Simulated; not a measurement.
## Optical spectrum of YbB12, level by level

Aim: to see which settings the spectrum of YbB12 depends on, and what each costs.

Main program and level: unnamed code; DFT, PBEsol+U, plane-wave PAW, default files, scalar-relativistic, independent-particle optical response without local fields.

### 1. The starting structure

The structure is cubic, space group Fm-3m (No. 225). The conventional cell has a = 7.463 Å, b = 7.463 Å, c = 7.463 Å, α = 90.00°, β = 90.00°, γ = 90.00°. Nearest to Yb lie 24 B at 2.77 Å. B has 7 B at 1.70 to 2.53 Å and 2 Yb at 2.77 Å nearest. Farther neighbours are not listed.

### 2. Spectrum

With the density converged, the vertical transitions are summed over the zone.

File input.yaml:

```yaml
crystal:
  lattice:
    - [0.0, 3.73145, 3.73145]
    - [3.73145, 0.0, 3.73145]
    - [3.73145, 3.73145, 0.0]
  atoms:
    - { symbol: Yb, position: [0.0, 0.0, 0.0] }
    - { symbol: B, position: [0.5, 0.16148, 0.5] }
    - { symbol: B, position: [0.16148, 0.5, 0.83852] }
    - { symbol: B, position: [0.5, 0.83852, 0.5] }
    - { symbol: B, position: [0.83852, 0.5, 0.16148] }
    - { symbol: B, position: [0.5, 0.16148, 0.83852] }
    - { symbol: B, position: [0.16148, 0.5, 0.5] }
    - { symbol: B, position: [0.5, 0.83852, 0.16148] }
    - { symbol: B, position: [0.83852, 0.5, 0.5] }
    - { symbol: B, position: [0.16148, 0.83852, 0.5] }
    - { symbol: B, position: [0.5, 0.5, 0.16148] }
    - { symbol: B, position: [0.83852, 0.16148, 0.5] }
    - { symbol: B, position: [0.5, 0.5, 0.83852] }
kpoints:
  mp_grid: { grid: [6, 6, 6] }
scf:
  occupations: { method: fermi_dirac, width: 0.05 }
hamiltonian:
  xc: pbesol
  pseudopotentials: { kind: paw }
  hubbard: [{ species: Yb, l: f, u_eff: 6 }]
output:
  optics:
    e_range: [0, 12]
    de: 0.05
    sigma: 0.1
    drude_damping: 0.05
    nscf_kmesh: { grid: [6, 6, 6] }
    bands: { spectra_wanted_up_to: 12 }
```

The run is started by

```sh
dft run input.yaml --threads 8 --pin off --max-ram 16384MiB --backend cpu --events-out ev --progress --plain --runs-dir out
```

Numbers of over 12 decimals in the logs are rounded to 6 here.

Log:

```text
[...]
Crystal: 13 atoms, lattice volume = 103.911 Å³
Basis set: ecut = 420 eV, 2085 PW (Γ)
Bands: 43, of which v1, the nominal top of the filled ones, is band 30 counted from 1 (29 counted from 0)
[...]
Space group: Fm-3m (ITA 225), of the structure as read, at distance tolerance 4.7e-5 Å
k-points: 16 of 216
[...]
SCF 1 converged in 16 iterations: F = -15510.303440 eV  dr2 = 2.67e-12
[...]
SCF converged after 16 iterations
Free energy (F): -15510.303440 eV
[...]
Fermi energy:    10.539111 eV
[...]
(head of the table of spectra)
# intraband_term = drude
# n_periodic_directions = 3
# eps1_interband_at_0(xx yy zz xy xz yz) = 76.986334 76.986334 76.986334 0.000000 -0.000000 -0.000000
# eps1_interband_at_0_completed(xx yy zz) = 77.089275 77.089275 77.089275
# k_sum = mesh_cells
# eps2_relative_error = 0.0012
# drude_weight_relative_error = 0.0104
# eps1_interband_at_0_relative_error = 0.0104
# f_sum_interband_n_eff(xx yy zz) = 38.979125 38.979125 38.979125
# f_sum_interband_n_eff_momentum_only(xx yy zz) = 43.012569 43.012569 43.012569
# fermi_ev = 10.549403
# fermi_mp_grid = 6 6 6
# fermi_mp_shift = 0 0 0
# occupation_method = fermi_dirac
# smearing_width_ev = 5e-2
# drude_damping_ev = 5e-2
# drude_plasma_energy_squared_ev2(xx yy zz xy xz yz) = 7.157949 7.157949 7.157949 0.000000 0.000000 -0.000000
# drude_plasma_energy_ev(xx yy zz) = 2.675434 2.675434 2.675434
# f_sum_intraband_n_eff(xx yy zz) = 0.539432 0.539432 0.539432
# f_sum_n_eff(xx yy zz) = 39.518557 39.518557 39.518557 of n_electrons = 60.000000
```

Run time: 46 s. Hardware: 8 threads of Arm Neoverse V1, shared host; peak memory 1.6 GiB.

Numbers from this step:

| Property | Result |
| --- | --- |
| main peak of the optical conductivity above 1 eV, first axis | 9.486 eV |
| Drude plasma energy, first axis | 2.675 eV |
| bands summed | 65 |
| spectra valid up to | 17.43 eV |
| program's estimate of the k-sum error in Im epsilon | 0.12 % |
| electrons in the f-sum | 39.52 |

The Im ε, any direction has structure finer than the step of the table below, so its rows give means over 0.5 eV, whole bins alone (the curve runs from 0.3 to 12 eV). Peaks (eV: height): 0.50: 38.0, 8.25: 10.1.

Im ε, any direction against photon energy; means over each step:

```csv
photon energy (eV),"Im ε, any direction"
1.0,19.7
1.5,12.9
2.0,10.4
2.5,9.24
3.0,10.2
3.5,12.1
4.0,10.9
4.5,8.26
5.0,6.34
5.5,7.76
6.0,6.12
6.5,7.06
7.0,7.77
7.5,7.31
8.0,7.57
8.5,8.50
9.0,7.63
9.5,8.64
10.0,7.00
10.5,5.26
11.0,4.26
11.5,3.36
```

### 3. Functional r2SCAN

Against step 2, at the same geometry, the functional and the cutoff change.

One rung up from the GGA: a meta-GGA.

This step: DFT, r2SCAN+U, plane-wave PAW, default files, scalar-relativistic, independent-particle optical response without local fields.

input.yaml, as its differences from that of step 2:

```diff
@@ -24,3 +24,3 @@
 hamiltonian:
-  xc: pbesol
+  xc: r2scan
   pseudopotentials: { kind: paw }
```

Total energies of two functionals don't compare. The cutoff isn't typed and follows the default for these files.

Log:

```text
[...]
Crystal: 13 atoms, lattice volume = 103.911 Å³
Basis set: ecut = 500 eV, 2685 PW (Γ), exchange–correlation on 160×160×160 points (64 copies of the dense FFT grid, shifted against one another)
Bands: 43, of which v1, the nominal top of the filled ones, is band 30 counted from 1 (29 counted from 0)
[...]
k-points: 16 of 216
[...]
SCF 1 converged in 16 iterations: F = -15686.465473 eV  dr2 = 3.19e-12
[...]
SCF converged after 16 iterations
Free energy (F): -15686.465473 eV
[...]
Fermi energy:    10.546451 eV
[...]
(head of the table of spectra)
# intraband_term = drude
# n_periodic_directions = 3
[...]
# eps1_interband_at_0_completed(xx yy zz) = 69.197402 69.197402 69.197402
# k_sum = mesh_cells
# eps2_relative_error = 0.0018
# drude_weight_relative_error = 0.0168
# eps1_interband_at_0_relative_error = 0.0338
# f_sum_interband_n_eff(xx yy zz) = 41.319087 41.319087 41.319087
# f_sum_interband_n_eff_momentum_only(xx yy zz) = 41.309757 41.309757 41.309757
# fermi_ev = 10.579920
# fermi_mp_grid = 6 6 6
# fermi_mp_shift = 0 0 0
# occupation_method = fermi_dirac
# smearing_width_ev = 5e-2
# drude_damping_ev = 5e-2
[...]
# drude_plasma_energy_ev(xx yy zz) = 2.204637 2.204637 2.204637
# f_sum_intraband_n_eff(xx yy zz) = 0.366288 0.366288 0.366288
# f_sum_n_eff(xx yy zz) = 41.685375 41.685375 41.685375 of n_electrons = 60.000000
```

The job ended after 45 s (8 threads; peak memory 1.9 GiB).

Numbers from this step:

```
main peak of the optical conductivity above 1 eV, first axis : 8.793 eV
Drude plasma energy, first axis                              : 2.205 eV
spectra valid up to                                          : 18.48 eV
program's estimate of the k-sum error in Im epsilon          : 0.18 %
electrons in the f-sum                                       : 41.69
```

The Im ε has structure finer than the step of the table below, so its rows give means over 0.5 eV, whole bins alone (the curve runs from 0.3 to 12 eV). Peaks (eV: height): base run 0.50: 38.0, 8.25: 10.1; functional r2SCAN 0.50: 38.7, 4.20: 12.7, 8.80: 9.32.

The runs together. Table of Im ε by photon energy; means over each step:

```csv
photon energy (eV),base run,functional r2SCAN
1.0,19.7,18.3
1.5,12.9,12.6
2.0,10.4,10.1
2.5,9.24,8.61
3.0,10.2,8.29
3.5,12.1,11.1
4.0,10.9,12.1
4.5,8.26,9.15
5.0,6.34,7.24
5.5,7.76,6.62
6.0,6.12,6.97
6.5,7.06,5.71
7.0,7.77,6.72
7.5,7.31,7.60
8.0,7.57,6.78
8.5,8.50,6.91
9.0,7.63,8.01
9.5,8.64,6.95
10.0,7.00,7.74
10.5,5.26,7.39
11.0,4.26,5.54
11.5,3.36,4.37
```

The conductivity's main peak above 1 eV goes from 9.49 to 8.79 eV and the Drude plasma energy along the first axis goes from 2.68 to 2.20 eV, at about the same cost.

### 4. Functional LDA

Another local or semilocal functional on the same cell shows how much of the result is the choice of functional.

This step: DFT, LDA+U, plane-wave PAW, default files, scalar-relativistic, independent-particle optical response without local fields.

input.yaml, as its differences from that of step 3:

```diff
@@ -24,3 +24,3 @@
 hamiltonian:
-  xc: r2scan
+  xc: lda
   pseudopotentials: { kind: paw }
```

Log:

```text
[...]
Crystal: 13 atoms, lattice volume = 103.911 Å³
Basis set: ecut = 420 eV, 2085 PW (Γ)
Bands: 43, of which v1, the nominal top of the filled ones, is band 30 counted from 1 (29 counted from 0)
[...]
k-points: 16 of 216
[...]
SCF 1 converged in 14 iterations: F = -15359.755925 eV  dr2 = 2.72e-12
[...]
SCF converged after 14 iterations
Free energy (F): -15359.755925 eV
[...]
Fermi energy:    10.349362 eV
[...]
(head of the table of spectra)
# intraband_term = drude
# n_periodic_directions = 3
[...]
# eps1_interband_at_0_completed(xx yy zz) = 74.381340 74.381340 74.381340
# k_sum = mesh_cells
# eps2_relative_error = 0.0012
# drude_weight_relative_error = 0.0103
# eps1_interband_at_0_relative_error = 0.0106
# f_sum_interband_n_eff(xx yy zz) = 38.806069 38.806069 38.806069
# f_sum_interband_n_eff_momentum_only(xx yy zz) = 42.891482 42.891482 42.891482
# fermi_ev = 10.362590
# fermi_mp_grid = 6 6 6
# fermi_mp_shift = 0 0 0
# occupation_method = fermi_dirac
# smearing_width_ev = 5e-2
# drude_damping_ev = 5e-2
[...]
# drude_plasma_energy_ev(xx yy zz) = 2.649543 2.649543 2.649543
# f_sum_intraband_n_eff(xx yy zz) = 0.529042 0.529042 0.529042
# f_sum_n_eff(xx yy zz) = 39.335111 39.335111 39.335111 of n_electrons = 60.000000
```

The job ended after 49 s (8 threads; peak memory 1.6 GiB).

This step gave:

| Quantity | Value |
| --- | --- |
| main peak of the optical conductivity above 1 eV, first axis | 9.432 eV |
| Drude plasma energy, first axis | 2.650 eV |
| spectra valid up to | 17.38 eV |
| program's estimate of the k-sum error in Im epsilon | 0.12 % |
| electrons in the f-sum | 39.34 |

The Im ε has structure finer than the step of the table below, so its rows give means over 0.5 eV, whole bins alone (the curve runs from 0.3 to 12 eV). Peaks (eV: height): base run 0.50: 38.0, 8.25: 10.1; functional LDA 0.55: 37.1, 8.30: 10.1.

The runs together. Im ε against photon energy; means over each step:

```csv
photon energy (eV),base run,functional LDA
1.0,19.7,19.8
1.5,12.9,12.9
2.0,10.4,10.3
2.5,9.24,9.23
3.0,10.2,10.3
3.5,12.1,12.0
4.0,10.9,10.6
4.5,8.26,7.93
5.0,6.34,6.14
5.5,7.76,7.53
6.0,6.12,5.98
6.5,7.06,6.83
7.0,7.77,7.68
7.5,7.31,7.09
8.0,7.57,7.09
8.5,8.50,8.75
9.0,7.63,7.64
9.5,8.64,8.70
10.0,7.00,7.03
10.5,5.26,5.22
11.0,4.26,4.29
11.5,3.36,3.30
```

The conductivity's main peak above 1 eV goes from 9.49 to 9.43 eV and the Drude plasma energy along the first axis goes from 2.68 to 2.65 eV, at about the same cost.

### 5. No Hubbard U

The on-site term changes where the localised states lie.

This step: DFT, PBEsol, plane-wave PAW, default files, scalar-relativistic, independent-particle optical response without local fields.

input.yaml, as its differences from that of step 4:

```diff
@@ -24,5 +24,4 @@
 hamiltonian:
-  xc: lda
+  xc: pbesol
   pseudopotentials: { kind: paw }
-  hubbard: [{ species: Yb, l: f, u_eff: 6 }]
 output:
```

Log:

```text
[...]
Crystal: 13 atoms, lattice volume = 103.911 Å³
Basis set: ecut = 420 eV, 2085 PW (Γ)
Bands: 43, of which v1, the nominal top of the filled ones, is band 30 counted from 1 (29 counted from 0)
[...]
k-points: 16 of 216
[...]
SCF 1 converged in 10 iterations: F = -15511.351515 eV  dr2 = 2.95e-13
[...]
SCF converged after 10 iterations
Free energy (F): -15511.351515 eV
[...]
Fermi energy:    10.888481 eV
[...]
(head of the table of spectra)
# intraband_term = drude
# n_periodic_directions = 3
[...]
# eps1_interband_at_0_completed(xx yy zz) = 123.832516 123.832516 123.832516
# k_sum = mesh_cells
# eps2_relative_error = 0.0015
# drude_weight_relative_error = 0.0068
# eps1_interband_at_0_relative_error = 0.0148
# f_sum_interband_n_eff(xx yy zz) = 39.207811 39.207811 39.207811
# f_sum_interband_n_eff_momentum_only(xx yy zz) = 43.668824 43.668824 43.668824
# fermi_ev = 10.885137
# fermi_mp_grid = 6 6 6
# fermi_mp_shift = 0 0 0
# occupation_method = fermi_dirac
# smearing_width_ev = 5e-2
# drude_damping_ev = 5e-2
[...]
# drude_plasma_energy_ev(xx yy zz) = 2.327375 2.327375 2.327375
# f_sum_intraband_n_eff(xx yy zz) = 0.408208 0.408208 0.408208
# f_sum_n_eff(xx yy zz) = 39.616019 39.616019 39.616019 of n_electrons = 60.000000
```

Wall time 19 s (8 threads); peak memory 1.5 GiB; 2.2 min of CPU time.

Read-outs, printed or worked out from the files:

* main peak of the optical conductivity above 1 eV, first axis: 9.415 eV
* Drude plasma energy, first axis: 2.327 eV
* spectra valid up to: 17.19 eV
* program's estimate of the k-sum error in Im epsilon: 0.15 %
* electrons in the f-sum: 39.62

The Im ε has structure finer than the step of the table below, so its rows give means over 0.25 eV, whole bins alone (the curve runs from 0.3 to 12 eV). Peaks (eV: height): base run 0.500: 38.0, 8.250: 10.1; no Hubbard U 0.650: 44.4.

The runs together. Im ε against photon energy; means over each step:

```csv
photon energy (eV),base run,no Hubbard U
0.50,35.8,42.7
0.75,27.4,38.9
1.00,19.6,21.2
1.25,14.4,14.3
1.50,13.0,12.9
1.75,11.5,11.5
2.00,10.3,10.3
2.25,9.61,9.39
2.50,9.22,8.68
2.75,9.05,9.43
3.00,10.1,10.9
3.25,11.7,11.2
3.50,12.3,11.4
3.75,12.0,11.8
4.00,11.3,12.7
4.25,8.69,10.0
4.50,8.30,6.98
4.75,7.71,5.93
5.00,5.71,6.90
5.25,7.44,8.14
5.50,7.60,7.59
5.75,7.25,6.61
6.00,5.91,7.26
6.25,6.14,7.54
6.50,7.25,7.13
6.75,7.22,7.60
7.00,8.05,8.42
7.25,7.52,8.04
7.50,7.46,7.34
7.75,6.72,6.75
8.00,7.19,7.77
8.25,9.59,9.91
8.50,8.33,8.48
8.75,7.38,8.14
9.00,7.57,8.78
9.25,8.43,9.11
9.50,8.83,8.68
9.75,8.03,6.88
10.00,7.03,6.47
10.25,5.99,5.70
10.50,5.23,5.01
10.75,4.65,4.41
11.00,4.26,3.67
11.25,3.83,3.26
11.50,3.37,3.11
11.75,2.89,2.94
```

The conductivity's main peak above 1 eV goes from 9.49 to 9.42 eV and the Drude plasma energy along the first axis goes from 2.68 to 2.33 eV, in 40 % of the base run's time.

### 6. Norm-conserving files

Another family of potentials for the same physics.

This step: DFT, PBEsol+U, plane waves, norm-conserving files, scalar-relativistic, independent-particle optical response without local fields.

input.yaml, as its differences from that of step 5:

```diff
@@ -25,3 +25,4 @@
   xc: pbesol
-  pseudopotentials: { kind: paw }
+  pseudopotentials: { kind: nc }
+  hubbard: [{ species: Yb, l: f, u_eff: 6 }]
 output:
```

Log:

```text
Error: no pseudopotential record for Yb at <dir> Nothing was run.
  By this build's list the table `kind: nc`, `accuracy: standard` of `hamiltonian.pseudopotentials` has no Yb in this build's library.
Fix: name a record of your own for Yb alone.
  For PBEsol this build's library has no other record for Yb that a `kind: nc` deck can take. What follows is what a deck of another `kind` or functional would find; either is another calculation.
  For LDA (`xc_functional: lda` under `hamiltonian.pseudopotentials`) it has Yb under
    kind: paw      source: jth
  For PBE (`xc_functional: pbe` under `hamiltonian.pseudopotentials`) it has Yb under
    kind: nc       accuracy: lanthanide_3plus (`lanthanide_3plus` for 3+ ions alone)
    kind: paw      source: dft or jth, or accuracy: standard or stringent (the limits of `source: dft`: that key's Limitations)
  To change Yb alone, name a record of the deck's `kind` under `hamiltonian.pseudopotentials.paw`, as `Yb: <path>` (`python -m dft.pseudopotential add <file.upf> <file.paw>` makes one from a UPF file).
  `python` is the interpreter of the environment that holds the engine's wheel, or a checkout's `.venv/bin/python`.
```

Wall time 0.04 s (8 threads); peak memory 0.065 GiB.

The run ended with an error.

The program's message: “Error: no pseudopotential record for Yb at <dir> Nothing was run.”

### 7. Runs side by side

Missteps, static runs and runs along another axis are left out of this table.

Times are for 8 threads of Arm Neoverse V1, shared host. Results by setting:

```csv
no.,run,"Drude plasma energy, first axis (eV)","main peak of the optical conductivity above 1 eV, first axis (eV)",time,memory (GiB)
1,spectrum,2.675,9.486,46 s,1.6
2,functional r2SCAN,2.205,8.793,45 s,1.9
3,functional LDA,2.650,9.432,49 s,1.6
4,no Hubbard U,2.327,9.415,19 s,1.5
```

### 8. Summary of results

| Property | Result |
| --- | --- |
| main peak of the optical conductivity above 1 eV, first axis | 9.49 eV |
| Drude plasma energy, first axis | 2.68 eV |

What this shows: The Drude plasma energy along the first axis moves most in “functional r2SCAN” (-18 %) and “no Hubbard U” (-13 %). It changes by under 1 % in “functional LDA”. Along x the bare Drude plasma energy is 2.7 eV; Re ε first rises through zero at 0.42 eV, far lower, because interband transitions screen the carriers. Im ε is 34 there, so the loss peak at that energy is weak. Across the runs of step 7 the Drude plasma energy, first axis runs from 2.20 eV (functional r2SCAN) to 2.68 eV (spectrum), while the wall time spans a factor of 2.6. In the base run ε includes the program's bounded estimate of what the bands above those summed add. The carriers' damping of 0.05 eV is typed, not computed; at 0.8 eV the carriers give 3 % of Im ε along the first axis; the rest comes from the sum over bands, which at low energy also holds close bands and the noise of the mesh. Spin-orbit coupling is left out although heavy atoms are present. The Fermi-Dirac width of 0.05 eV acts as an electron temperature of 580 K in the carriers' term. Besides steps told in other documents, this task had 1 step that the program refused or didn't finish; those not told in a step above aren't shown.

[Logs are printed without paths, hosts, clocks, repeated set-up lines and the standing remarks that a program may print on its own settings, such as how far it seeks lower states.]

[Hosts, paths, dates, database ids (printed as entryN), source tags and the programs' standing remarks are cut or masked in the printed files.]
